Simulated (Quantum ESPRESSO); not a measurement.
Consider NdS2 (P4/nmm).

```
Nd S
1.0
     4.02200    0.00000    0.00000
     0.00000    4.02200    0.00000
     0.00000    0.00000    8.03100
Nd S
2 4
Direct
  0.50000 0.00000 0.72700
  0.00000 0.50000 0.27300
  0.50000 0.00000 0.36400
  0.00000 0.50000 0.63600
  0.50000 0.50000 0.00000
  0.00000 0.00000 0.00000
```

Absorber: atom 1, with 1 S at 2.92 Å, 4 S at 2.94 Å and 4 S at 2.98 Å (9-fold, site symmetry 4mm). Method: Quantum ESPRESSO XSpectra, LDA, excited-electron core hole (neutral cell), 12-atom cell with 5.7 Å between holes, 5×5×5 k points, dipole transitions, Lorentzian half width 1.82 eV (not a setting of the program: the run's 0.4 eV curve was folded afterwards with a further Lorentzian), without spin-orbit coupling.

What does the Nd L₃ edge look like?

Main maxima up to 30 eV above the zero (height): 1.8 eV (2.23). At an L edge the dipole rule selects empty d (and weakly s) states on the absorber, and the strong line at the onset measures the empty part of its d band. 

The Nd L₃ spectrum (energy from the energy zero of the input (xe0, at the border of filled and empty states); intensity scaled to a mean of 1 over the first 20 eV; folded afterwards to Lorentzian half width 1.82 eV; the points at xe0, where the cut of filled states can leave a spike, are interpolated; polarised curves are means over the symmetry-equivalent atoms):

```
E (eV)  isotropic  ε ⊥ c  ε ∥ c
 -2.00       0.55   0.56   0.54
 -1.25       0.77   0.78   0.75
 -0.50       1.11   1.12   1.08
  0.25       1.57   1.57   1.55
  1.00       2.02   2.00   2.05
  1.75       2.22   2.18   2.30
  2.50       2.15   2.11   2.22
  3.25       1.88   1.87   1.91
  4.00       1.54   1.55   1.53
  4.75       1.23   1.25   1.20
  5.50       1.01   1.02   0.98
  6.25       0.87   0.88   0.85
  7.00       0.81   0.81   0.80
  7.75       0.79   0.79   0.79
  8.50       0.79   0.78   0.79
  9.25       0.78   0.78   0.79
 10.00       0.77   0.76   0.77
 10.75       0.73   0.73   0.74
 11.50       0.70   0.70   0.70
 12.25       0.67   0.67   0.67
 13.00       0.66   0.66   0.66
 13.75       0.65   0.65   0.66
 14.50       0.65   0.65   0.65
 15.25       0.64   0.64   0.64
 16.00       0.63   0.63   0.63
 16.75       0.64   0.63   0.64
 17.50       0.64   0.64   0.65
 18.25       0.65   0.65   0.66
 19.00       0.66   0.66   0.66
 19.75       0.67   0.67   0.66
 20.50       0.67   0.68   0.66
 21.25       0.67   0.68   0.66
 22.00       0.68   0.69   0.66
 22.75       0.69   0.70   0.67
 23.50       0.71   0.72   0.69
 24.25       0.74   0.74   0.72
 25.00       0.76   0.76   0.75
 25.75       0.76   0.76   0.77
 26.50       0.75   0.74   0.77
 27.25       0.74   0.73   0.76
 28.00       0.73   0.72   0.75
 28.75       0.73   0.72   0.74
 29.50       0.73   0.72   0.74
 30.25       0.74   0.73   0.75
 31.00       0.75   0.74   0.76
 31.75       0.76   0.76   0.77
```

Only the L₃ part is meant: spin–orbit coupling of the core level isn't computed and the L₂ copy isn't added. The run has no spin polarisation, although Nd can carry a moment. Lanthanide 4f electrons are frozen in the core. The unit cell's mesh shows no gap over 0.35 eV. That is right for a metallic compound; for a small-gap or correlated insulator it would be the fault of the functional or of the assumed magnetic order, and the hole would be screened too well. The holes are only 5.7 Å apart, so the shape is probably not converged with cell size; no larger cell was run here. Lifetime broadening is put in by hand, and intensities beyond about 20 eV depend on it and on the partial waves; weight that the partial waves miss at high energy is lost. The structure is a published determination, not relaxed.

What the underlying runs cost (LDA, NdS2, cutoff 40 Ry), all on 4 MPI ranks of Arm Neoverse V2, shared host:

| program | run | atoms | k-mesh | core hole | wall time |
| --- | --- | --- | --- | --- | --- |
| Quantum ESPRESSO's pw.x | SCF | 6 | 7×7×4 | – | 13 s |
| Quantum ESPRESSO's pw.x | SCF | 12 | 5×5×5 | XCH | 49 s |
| Quantum ESPRESSO's xspectra.x | absorption spectrum | 12 | 5×5×5 | XCH | 12 min |

Each time is that of one step. Some steps read the files of earlier runs, which need not all be listed here.

[Banner, clock and machine lines of the logs are left out without a mark of their own.]

[Logs are printed without paths, hosts, clocks, repeated set-up lines and the standing remarks that a program may print on its own settings, such as how far it seeks lower states.]

[Hosts, paths, dates, database ids (printed as entryN), source tags and the programs' standing remarks are cut or masked in the printed files.]

[Lists of maxima count a maximum above −3 eV only where it reaches 4 % of the highest in the window and stands out from its surroundings by 2 % of it (1.5 % where it reaches 55 %); shoulders and weaker maxima are passed over, and of the rest the first, up to two pre-edge ones and the few strongest are named.]

[This study's Quantum ESPRESSO runs used version 7.5.]
